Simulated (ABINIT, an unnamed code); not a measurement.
# Excitons of Li2HN (R3m) on ever denser meshes, part 2 of 3

Wanted: excitons and ε₂ of Li2HN (R3m), with cost.

ABINIT 10.8.3.22 (patched build) and the unnamed code; PBEsol and many-body steps on it, plane waves. Known limits of the many-body steps: not at the basis limit; coarse k mesh; bindings not settled in the k mesh.

So far. Step 5 (Excitons): The lowest state lies at 3.000 eV, 0.880 eV under the direct gap. Step 6 (Triplet (no exchange term)): The lowest triplet lies at 2.948 eV; without spin-orbit coupling triplets are dark, so no spectrum is read.

## 7. Beyond Tamm-Dancoff

Level of this step: Bethe-Salpeter equation on PBEsol with a scissors shift, plane waves, norm-conserving pseudopotentials (ABINIT).

run.abi reads:

```
acell 3*1.0 Angstrom
rprim 
  1.801550854310 1.040125870694 3.032341226900
  -1.801550854310 1.040125870694 3.032341226900
  0.000000000000 -2.080251741389 3.032341226900
ntypat 3
znucl 3 1 7
natom 4
typat 1 1 2 3
xred 
  0.282210000000 0.282210000000 0.282210000000
  0.747246000000 0.747246000000 0.747246000000
  0.088517000000 0.088517000000 0.088517000000
  0.975026000000 0.975026000000 0.975026000000
pp_dirpath "pseudos"
pseudos "Li.upf, H.upf, N.upf"
ecut 36
ngkpt 4 4 4
nshiftk 1
shiftk 0 0 0
kptopt 1
chksymbreak 0
istwfk *1
occopt 1
irdwfk 1
optdriver 99
bs_calctype 1
mbpt_sciss 1.472 eV
bs_loband 5
nband 8
bs_exchange_term 1
bs_coulomb_term 11
bs_coupling 1
bs_algorithm 1
bs_freq_mesh 0 8 0.05 eV
zcut 0.15 eV
ecuteps 3.6
ecutwfn 18
inclvkb 2
irdscr 1
indata_prefix "in"
outdata_prefix "out"
tmpdata_prefix "tmp"
```

Run with:

```console
$ abinit run.abi > log
```

Numbers of over 12 decimals in the logs are rounded to 6 here.

The program printed:

```text
.Version 10.8.3.22 of ABINIT. v10.8.2 released Aug 2026.

 Symmetries : space group R3 m (#160); Bravais hR (rhombohedral)
[... echo of the input left out ...]
== DATASET  1 ==================================================================
-   mpi_nproc: 1, omp_nthreads: -1 (-1 if OMP is not activated)

--- !DatasetInfo
iteration_state: {dtset: 1, }
dimensions: {natom: 4, nkpt: 13, mband: 8, nsppol: 1, nspinor: 1, nspden: 1, mpw: 875, }
cutoff_energies: {ecut:  18.0, pawecutdg:  -1.0, }
electrons: {nelect:   1.20000000E+01, charge:   0.00000000E+00, occopt:   1.00000000E+00, tsmear:   1.00000000E-02, }

 Exciton: Calculation of dielectric properties by solving the Bethe-Salpeter equation
 in frequency domain and reciprocal space on a transitions basis set.
 Based on a program developed by L. Reining, V. Olevano, F. Sottile,
 S. Albrecht, and G. Onida. Incorporated in ABINIT by M. Giantomassi.

.Using double precision arithmetic ; gwpc =  8

[... cell and pseudopotentials left out ...]
--------------------------------------------------------------------------------

 ==== K-mesh for the wavefunctions ====
 Number of points in the irreducible wedge :    13
[... list of points left out ...]
 Together with  6 symmetry operations and time-reversal symmetry
 yields    64 points in the full Brillouin Zone.

 ==== Q-mesh for the screening function ====
 Number of points in the irreducible wedge :    13
[... list of points left out ...]
 Together with  6 symmetry operations and time-reversal symmetry
 yields    64 points in the full Brillouin Zone.

 vcoul_init : cutoff-mode = AUXILIARY_FUNCTION
 q-points for optical limit:   1
     1)      0.000010    0.000020    0.000030
 setmesh: FFT mesh size selected  =    20x   20x   20
          total number of points  =         8000

[...]
q = (  0.887712  0.000000  0.000000) [r.l.u.]
 q = (  0.000000  0.887712  0.000000) [r.l.u.]
 q = (  0.000000  0.000000  0.887712) [r.l.u.]
 q = (  0.541833 -0.541833  0.000000) [r.l.u.]
 q = (  0.312827  0.312827 -0.625655) [r.l.u.]
 q = (  0.912005  0.912005  0.912005) [r.l.u.]
 Number of electrons calculated from density =   11.9893; Expected =   12.0000
 average of density, n =  0.052112
 r_s =    1.6608
 omega_plasma =   22.0203 [eV]

. Writing resonant excitonic Hamiltonian on file out_BSR; file size=   0.00 [Gb].
. Writing coupling excitonic Hamiltonian on file out_BSC; file size=   0.00 [Gb].
. Direct diagonalization of the full excitonic Hamiltonian, Matrix size= 512
. Using LAPACK sequential version to solve FHv = ev with H positive definite.
 First excitonic eigenvalue:    3.00 [eV].
 Last  excitonic eigenvalue:   10.25 [eV].

 GW  direct gap       3.88  0.00 [eV]
 EXC direct gap       3.00  0.00 [eV]
 EXC binding energy   0.88  0.00 [eV]

 Excitonic eigenvalues up to the GW energy gap [eV]
257 (  3.00  0.00)
258 (  3.00  0.00)

 Macroscopic dielectric function:
 omega [eV] <KS_RPA_nlf>  <GW_RPA_nlf>  <BSE>
   0.0000   2.8150   0.0000   2.3834   0.0000   2.7500   0.0000
   0.0500   2.8153   0.0016   2.3835   0.0006   2.7502   0.0013
   0.1000   2.8161   0.0031   2.3837   0.0011   2.7509   0.0027
[...]
0.4000   2.8318   0.0129   2.3893   0.0045   2.7643   0.0109
   0.4500   2.8364   0.0147   2.3909   0.0051   2.7681   0.0123

 Writing KS-RPA macroscopic dielectric function without local fields to file: out_RPA_NLF_MDF
 Writing GW-RPA macroscopic dielectric function without local fields to file: out_GW_NLF_MDF
 Writing EXC Macroscopic dielectric function to file: out_EXC_MDF

== END DATASET(S) ==============================================================
================================================================================

 -outvars: echo values of variables after computation  --------
           etotal      0.0000000000E+00
            nband           8
             nkpt          13
          spgroup         160
 [... the other variables as echoed above ...]

 Calculation completed.
```

This step gave:

| Quantity | Value |
| --- | --- |
| direct gap of the transition levels | 3.880 eV |
| transitions in the window | 256 |
| lowest state | 3 eV |
| binding of the lowest state below the direct gap | 0.8800 eV |
| Coulomb term of one mesh cell | 0.8652 eV |

The binding is 1.0 times the screened Coulomb term of one mesh cell (0.87 eV), so it is not shown settled.

The lowest state lies at 3.000 eV, 0.880 eV under the direct gap.

## 8. RPA with local fields (no direct term)

run.abi, as its differences from that of step 7:

```diff
@@ -28,9 +28,9 @@
 mbpt_sciss 1.472 eV
-bs_loband 5
+bs_loband 4
 nband 8
 bs_exchange_term 1
-bs_coulomb_term 11
-bs_coupling 1
-bs_algorithm 1
-bs_freq_mesh 0 8 0.05 eV
+bs_coulomb_term 0
+bs_coupling 0
+bs_algorithm 2
+bs_freq_mesh 0 10 0.1 eV
 zcut 0.15 eV
@@ -40,2 +40,4 @@
 irdscr 1
+bs_haydock_niter 300
+bs_haydock_tol -0.02 0
 indata_prefix "in"
```

Run with:

```console
$ abinit run.abi > log
```

The program printed:

```text
.Version 10.8.3.22 of ABINIT. v10.8.2 released Aug 2026.

 Symmetries : space group R3 m (#160); Bravais hR (rhombohedral)
[... echo of the input left out ...]
== DATASET  1 ==================================================================
-   mpi_nproc: 1, omp_nthreads: -1 (-1 if OMP is not activated)

--- !DatasetInfo
iteration_state: {dtset: 1, }
dimensions: {natom: 4, nkpt: 13, mband: 8, nsppol: 1, nspinor: 1, nspden: 1, mpw: 875, }
cutoff_energies: {ecut:  18.0, pawecutdg:  -1.0, }
[...]
0.1000   3.1707   0.0033   2.6863   0.0012   2.6265   0.0011
   0.2000   3.1740   0.0066   2.6875   0.0024   2.6276   0.0022
[...]
0.8000   3.2437   0.0301   2.7121   0.0101   2.6502   0.0093
   0.9000   3.2652   0.0352   2.7193   0.0115   2.6568   0.0106

== END DATASET(S) ==============================================================
================================================================================

 -outvars: echo values of variables after computation  --------
           etotal      0.0000000000E+00
            nband           8
             nkpt          13
          spgroup         160
 [... the other variables as echoed above ...]

 Calculation completed.
```

This step gave:

- direct gap of the transition levels: 3.880 eV
- transitions in the window: 384

## 9. Dielectric constant by perturbation theory

This step: unnamed code; DFT, PBEsol, linear response to an electric field, plane waves, PAW.

The response to a uniform field gives ε∞, a yardstick for the screening that GW builds on its mesh.

input.yaml reads:

```yaml
crystal:
  lattice:
    - [1.8015508543, 1.0401258707, 3.0323412269]
    - [-1.8015508543, 1.0401258707, 3.0323412269]
    - [0.0, -2.0802517414, 3.0323412269]
  atoms:
    - { symbol: Li, position: [0.28221, 0.28221, 0.28221] }
    - { symbol: Li, position: [0.747246, 0.747246, 0.747246] }
    - { symbol: H, position: [0.088517, 0.088517, 0.088517] }
    - { symbol: "N", position: [0.975026, 0.975026, 0.975026] }
kpoints:
  mp_grid: { grid: [8, 8, 8] }
hamiltonian:
  xc: pbesol
scf:
  occupations: { method: fixed }
dielectric: {}
```

Run with:

```console
$ dft run input.yaml --threads 1 --pin off --max-ram 1382MiB --backend cpu --events-out ev --progress --plain --runs-dir out
```

The program printed:

```text
Engine: dft, aarch64-unknown-linux-gnu
Pseudopotentials: kind: paw
Pseudopotential: Li, paw, valence charge 3, recommended cutoff 420 eV (normal), Li.paw
Pseudopotential: H, paw, valence charge 1, recommended cutoff 420 eV (normal), H.paw
Pseudopotential: N, paw, valence charge 5, recommended cutoff 420 eV (normal), N.paw
Functional definition: PBEsol
  exchange = pbesol_x
  correlation = pbesol_c
[...]
0.00000    0.88754   -0.00000
[...]
site 2:
[...]
-0.00000    0.00000   -0.43839
    site 3:
        -1.89437    0.00000    0.00000
        -0.00000   -1.89437    0.00000
         0.00000   -0.00000   -1.64079
  Z* charge neutrality: 1.396e-3 e pre-enforcement
  solved inside a basis spanned on kpoints, on 8×8×8 k-points, its susceptibility summed on 12×12×12: ε∞ is read to err by 9.9e-3, Z* by 9.2e-3 e (field_mesh: kpoints solves on kpoints); Z* is corrected for what the basis lacks
[key lines of the parts left out:]
SCF converged after 7 iterations
Free energy (F): -801.911089 eV
Fermi energy:    2.713735 eV
```

It took 35 s on 1 thread; peak memory 0.45 GiB.

The field response gives a mean ε∞ of 3.70, which the model screening below takes as its input.

## 10. Model screening

This step: ABINIT 10.8.3.22 (patched build); Bethe-Salpeter equation on PBEsol with a scissors shift, plane waves, norm-conserving pseudopotentials.

run.abi, as its differences from that of step 8:

```diff
@@ -31,3 +31,3 @@
 bs_exchange_term 1
-bs_coulomb_term 0
+bs_coulomb_term 21
 bs_coupling 0
@@ -39,3 +39,4 @@
 inclvkb 2
-irdscr 1
+mdf_epsinf 3.7
+irdden 1
 bs_haydock_niter 300
```

Run with:

```console
$ abinit run.abi > log
```

The program printed:

```text
.Version 10.8.3.22 of ABINIT. v10.8.2 released Aug 2026.

 Symmetries : space group R3 m (#160); Bravais hR (rhombohedral)
[... echo of the input left out ...]
== DATASET  1 ==================================================================
-   mpi_nproc: 1, omp_nthreads: -1 (-1 if OMP is not activated)

--- !DatasetInfo
iteration_state: {dtset: 1, }
dimensions: {natom: 4, nkpt: 13, mband: 8, nsppol: 1, nspinor: 1, nspden: 1, mpw: 875, }
cutoff_energies: {ecut:  18.0, pawecutdg:  -1.0, }
[...]
0.1000   3.1707   0.0033   2.6863   0.0012   3.1237   0.0028
   0.2000   3.1740   0.0066   2.6875   0.0024   3.1265   0.0056
[...]
0.8000   3.2437   0.0301   2.7121   0.0101   3.1842   0.0243
   0.9000   3.2652   0.0352   2.7193   0.0115   3.2015   0.0280

== END DATASET(S) ==============================================================
================================================================================

 -outvars: echo values of variables after computation  --------
           etotal      0.0000000000E+00
            nband           8
             nkpt          13
          spgroup         160
 [... the other variables as echoed above ...]

 Calculation completed.
```

This step gave:

```
direct gap of the transition levels : 3.880 eV
transitions in the window           : 384
Coulomb term of one mesh cell       : 0.8519 eV
```

## 11. Empty states on the mesh, 6×6×6 mesh, 22 bands

This step: DFT, PBEsol, plane waves, norm-conserving pseudopotentials.

run.abi reads:

```
acell 3*1.0 Angstrom
rprim 
  1.801550854310 1.040125870694 3.032341226900
  -1.801550854310 1.040125870694 3.032341226900
  0.000000000000 -2.080251741389 3.032341226900
ntypat 3
znucl 3 1 7
natom 4
typat 1 1 2 3
xred 
  0.282210000000 0.282210000000 0.282210000000
  0.747246000000 0.747246000000 0.747246000000
  0.088517000000 0.088517000000 0.088517000000
  0.975026000000 0.975026000000 0.975026000000
pp_dirpath "pseudos"
pseudos "Li.upf, H.upf, N.upf"
ecut 36
ngkpt 6 6 6
nshiftk 1
shiftk 0.11 0.21 0.31
kptopt 3
chksymbreak 0
iscf -2
irdden 1
istwfk *1
nband 22
nbdbuf 4
tolwfr 1e-09
nstep 60
prtvol 0
indata_prefix "in"
outdata_prefix "out"
tmpdata_prefix "tmp"
```

Run with:

```console
$ abinit run.abi > log
```

The program printed:

```text
.Version 10.8.3.22 of ABINIT. v10.8.2 released Aug 2026.

 Symmetries : space group R3 m (#160); Bravais hR (rhombohedral)
[... echo of the input left out ...]
== DATASET  1 ==================================================================
-   mpi_nproc: 1, omp_nthreads: -1 (-1 if OMP is not activated)

--- !DatasetInfo
iteration_state: {dtset: 1, }
dimensions: {natom: 4, nkpt: 216, mband: 22, nsppol: 1, nspinor: 1, nspden: 1, mpw: 2396, }
cutoff_energies: {ecut:  36.0, pawecutdg:  -1.0, }
[...]
-1.57184   -1.55320   -0.46918   -0.07465    0.04789    0.04904    0.14038    0.29922
   0.36011    0.36033    0.51763    0.55925    0.58260    0.60598    0.62835    0.72621
   0.86014    0.88001    0.88387    0.90732    1.12152    1.31828
 prteigrs : prtvol=0 or 1, do not print more k-points.

== END DATASET(S) ==============================================================
================================================================================

 -outvars: echo values of variables after computation  --------
            nband          22
             nkpt         216
          spgroup         160
 [... the other variables as echoed above ...]

 Calculation completed.
```

This step gave:

```yaml
gap: 2.485 eV
k_of_the_valence_top: 0.0183, 0.035, 0.0517
k_of_the_conduction_bottom: 0.0183, 0.035, 0.0517
least_direct_gap: 2.485 eV
k_points_computed: 216
lowest_point_of_the_top_converged_band_above_the_valence_top: 21.81 eV
```

On this mesh the gap is 2.485 eV.

## 12. Denser, shifted k mesh (6×6×6)

This step: Bethe-Salpeter equation on PBEsol with a scissors shift, plane waves, norm-conserving pseudopotentials.

run.abi, as its differences from that of step 11:

```diff
@@ -22,10 +22,23 @@
 chksymbreak 0
-iscf -2
+istwfk *1
+occopt 1
+irdwfk 1
+optdriver 99
+bs_calctype 1
+mbpt_sciss 1.472 eV
+bs_loband 4
+nband 8
+bs_exchange_term 1
+bs_coulomb_term 21
+bs_coupling 0
+bs_algorithm 2
+bs_freq_mesh 0 10 0.1 eV
+zcut 0.15 eV
+ecuteps 3
+ecutwfn 18
+inclvkb 2
+mdf_epsinf 3.7
 irdden 1
-istwfk *1
-nband 22
-nbdbuf 4
-tolwfr 1e-09
-nstep 60
-prtvol 0
+bs_haydock_niter 300
+bs_haydock_tol -0.02 0
 indata_prefix "in"
```

Run with:

```console
$ abinit run.abi > log
```

The program printed:

```text
.Version 10.8.3.22 of ABINIT. v10.8.2 released Aug 2026.

 Symmetries : space group R3 m (#160); Bravais hR (rhombohedral)
[... echo of the input left out ...]
== DATASET  1 ==================================================================
-   mpi_nproc: 1, omp_nthreads: -1 (-1 if OMP is not activated)

--- !DatasetInfo
iteration_state: {dtset: 1, }
dimensions: {natom: 4, nkpt: 216, mband: 8, nsppol: 1, nspinor: 1, nspden: 1, mpw: 872, }
cutoff_energies: {ecut:  18.0, pawecutdg:  -1.0, }
[...]
0.1000   2.9375   0.0023   2.5320   0.0010   2.9546   0.0022
   0.2000   2.9398   0.0046   2.5330   0.0019   2.9568   0.0044
[...]
0.8000   2.9875   0.0201   2.5525   0.0080   3.0023   0.0189
   0.9000   3.0018   0.0232   2.5582   0.0091   3.0158   0.0217

== END DATASET(S) ==============================================================
================================================================================

 -outvars: echo values of variables after computation  --------
           etotal      0.0000000000E+00
            nband           8
             nkpt         216
          spgroup         160
 [... the other variables as echoed above ...]

 Calculation completed.
```

This step gave:

```yaml
direct_gap_of_the_transition_levels: 3.957 eV
transitions_in_the_window: 1296
coulomb_term_of_one_mesh_cell: 0.5679 eV
```

Mean over the three Cartesian directions of q; broadening 0.15 eV; transition window only. Limits: finite bands, cutoff and mesh; exciton not shown settled in the k mesh. ε₂ against photon energy; read off at these points:

| photon energy (eV) | BSE | no electron-hole interaction | Kohn-Sham, no shift |
| --- | --- | --- | --- |
| 0.00 | 0 | 0 | 0 |
| 0.30 | 0.0066 | 0.0029 | 0.00683 |
| 0.50 | 0.0111 | 0.0049 | 0.0116 |
| 0.80 | 0.0186 | 0.00803 | 0.0196 |
| 1.10 | 0.0272 | 0.0114 | 0.0293 |
| 1.40 | 0.0378 | 0.0152 | 0.0424 |
| 1.60 | 0.0466 | 0.018 | 0.0547 |
| 1.90 | 0.0641 | 0.0229 | 0.0866 |
| 2.20 | 0.0911 | 0.0289 | 0.183 |
| 2.40 | 0.119 | 0.0338 | 0.458 |
| 2.70 | 0.2 | 0.0435 | 0.391 |
| 3.00 | 0.458 | 0.0579 | 0.729 |
| 3.20 | 1.20 | 0.073 | 0.869 |
| 3.40 | 2.09 | 0.0982 | 0.968 |
| 3.50 | 1.48 | 0.119 | 1.05 |
| 3.80 | 2.44 | 0.322 | 1.18 |
| 3.90 | 2.51 | 0.528 | 1.13 |
| 4.10 | 1.91 | 0.470 | 1.39 |
| 4.30 | 1.71 | 0.416 | 2.42 |
| 4.60 | 1.87 | 0.864 | 3.80 |
| 4.90 | 3.48 | 0.990 | 3.33 |
| 5.10 | 5.66 | 1.14 | 3.01 |
| 5.20 | 5.85 | 1.20 | 3.17 |
| 5.40 | 3.34 | 1.14 | 3.30 |
| 5.70 | 2.49 | 2.01 | 3.30 |
| 5.90 | 2.39 | 3.14 | 2.97 |
| 6.20 | 2.60 | 3.76 | 1.71 |
| 6.50 | 2.72 | 3.07 | 1.48 |
| 6.80 | 2.21 | 3.31 | 2.53 |
| 7.00 | 2.24 | 3.29 | 2.72 |
| 7.30 | 3.08 | 3.19 | 2.55 |
| 7.50 | 3.95 | 2.39 | 2.94 |
| 7.60 | 3.24 | 1.96 | 3.21 |
| 7.80 | 2.69 | 1.44 | 3.94 |
| 8.10 | 3.22 | 1.85 | 3.69 |
| 8.30 | 4.01 | 2.62 | 3.36 |
| 8.40 | 3.85 | 2.75 | 3.31 |
| 8.60 | 2.88 | 2.53 | 3.45 |
| 8.90 | 2.20 | 2.79 | 3.53 |
| 9.20 | 1.91 | 3.74 | 2.24 |
| 9.50 | 1.63 | 3.91 | 1.20 |
| 9.70 | 1.11 | 3.50 | 0.729 |
| 10.00 | 0.657 | 3.41 | 0.799 |

## 13. Empty states on the mesh, 8×8×8 mesh, 22 bands

This step: DFT, PBEsol, plane waves, norm-conserving pseudopotentials.

run.abi, as its differences from that of step 12:

```diff
@@ -17,3 +17,3 @@
 ecut 36
-ngkpt 6 6 6
+ngkpt 8 8 8
 nshiftk 1
@@ -22,23 +22,10 @@
 chksymbreak 0
+iscf -2
+irdden 1
 istwfk *1
-occopt 1
-irdwfk 1
-optdriver 99
-bs_calctype 1
-mbpt_sciss 1.472 eV
-bs_loband 4
-nband 8
-bs_exchange_term 1
-bs_coulomb_term 21
-bs_coupling 0
-bs_algorithm 2
-bs_freq_mesh 0 10 0.1 eV
-zcut 0.15 eV
-ecuteps 3
-ecutwfn 18
-inclvkb 2
-mdf_epsinf 3.7
-irdden 1
-bs_haydock_niter 300
-bs_haydock_tol -0.02 0
+nband 22
+nbdbuf 4
+tolwfr 1e-09
+nstep 60
+prtvol 0
 indata_prefix "in"
```

Run with:

```console
$ abinit run.abi > log
```

The program printed:

```text
.Version 10.8.3.22 of ABINIT. v10.8.2 released Aug 2026.

 Symmetries : space group R3 m (#160); Bravais hR (rhombohedral)
[... echo of the input left out ...]
== DATASET  1 ==================================================================
-   mpi_nproc: 1, omp_nthreads: -1 (-1 if OMP is not activated)

--- !DatasetInfo
iteration_state: {dtset: 1, }
dimensions: {natom: 4, nkpt: 512, mband: 22, nsppol: 1, nspinor: 1, nspden: 1, mpw: 2396, }
cutoff_energies: {ecut:  36.0, pawecutdg:  -1.0, }
[...]
-1.57184   -1.55320   -0.46928   -0.07394    0.04854    0.04920    0.13931    0.29900
   0.35968    0.35981    0.51905    0.56597    0.58257    0.60364    0.61960    0.72689
   0.86028    0.88152    0.88401    0.90542    1.12136    1.33863
 prteigrs : prtvol=0 or 1, do not print more k-points.

== END DATASET(S) ==============================================================
================================================================================

 -outvars: echo values of variables after computation  --------
            nband          22
             nkpt         512
          spgroup         160
 [... the other variables as echoed above ...]

 Calculation completed.
```

This step gave:

| Quantity | Value |
| --- | --- |
| gap | 2.452 eV |
| k of the valence top | 0.0138, 0.0263, 0.0388 |
| k of the conduction bottom | 0.0138, 0.0263, 0.0388 |
| least direct gap | 2.452 eV |
| k points computed | 512 |
| lowest point of the top converged band, above the valence top | 21.72 eV |

On this mesh the gap is 2.452 eV.

## 14. Denser, shifted k mesh (8×8×8)

This step: Bethe-Salpeter equation on PBEsol with a scissors shift, plane waves, norm-conserving pseudopotentials.

run.abi, as its differences from that of step 13:

```diff
@@ -22,10 +22,23 @@
 chksymbreak 0
-iscf -2
+istwfk *1
+occopt 1
+irdwfk 1
+optdriver 99
+bs_calctype 1
+mbpt_sciss 1.472 eV
+bs_loband 4
+nband 8
+bs_exchange_term 1
+bs_coulomb_term 21
+bs_coupling 0
+bs_algorithm 2
+bs_freq_mesh 0 10 0.1 eV
+zcut 0.15 eV
+ecuteps 3
+ecutwfn 18
+inclvkb 2
+mdf_epsinf 3.7
 irdden 1
-istwfk *1
-nband 22
-nbdbuf 4
-tolwfr 1e-09
-nstep 60
-prtvol 0
+bs_haydock_niter 300
+bs_haydock_tol -0.02 0
 indata_prefix "in"
```

Run with:

```console
$ abinit run.abi > log
```

The program printed:

```text
.Version 10.8.3.22 of ABINIT. v10.8.2 released Aug 2026.

 Symmetries : space group R3 m (#160); Bravais hR (rhombohedral)
[... echo of the input left out ...]
== DATASET  1 ==================================================================
-   mpi_nproc: 1, omp_nthreads: -1 (-1 if OMP is not activated)

--- !DatasetInfo
iteration_state: {dtset: 1, }
dimensions: {natom: 4, nkpt: 512, mband: 8, nsppol: 1, nspinor: 1, nspden: 1, mpw: 874, }
cutoff_energies: {ecut:  18.0, pawecutdg:  -1.0, }
[...]
0.1000   2.9257   0.0022   2.5248   0.0009   2.9428   0.0022
   0.2000   2.9279   0.0045   2.5257   0.0019   2.9450   0.0043
[...]
0.8000   2.9742   0.0194   2.5450   0.0079   2.9896   0.0185
   0.9000   2.9880   0.0224   2.5506   0.0089   3.0027   0.0212

== END DATASET(S) ==============================================================
================================================================================

 -outvars: echo values of variables after computation  --------
           etotal      0.0000000000E+00
            nband           8
             nkpt         512
          spgroup         160
 [... the other variables as echoed above ...]

 Calculation completed.
```

Numbers from this step:

```
direct gap of the transition levels : 3.924 eV
transitions in the window           : 3072
Coulomb term of one mesh cell       : 0.4259 eV
```

[end of part 2 of 3]

[Paths, hosts, dates, memory and timing lines, banners, echoed tables and standing remarks are left out of the program output.]

[Logs are printed without paths, hosts, clocks, repeated set-up lines and the standing remarks that a program may print on its own settings, such as how far it seeks lower states.]

[Runs of the session that timed out or met a known fault of the program may be left out.]

[Hosts, paths, dates, database ids (printed as entryN), source tags and the programs' standing remarks are cut or masked in the printed files.]

[G0W0 gaps are taken among the corrected bands and points alone; a level outside them can change the order at an edge.]

[Where the unnamed code stands beside ABINIT at settings called matched, ABINIT's density can come from a denser mesh and the files from another edition; pairs whose starting gaps differed by over 0.03 eV were left out, so agreement reads better than it is.]
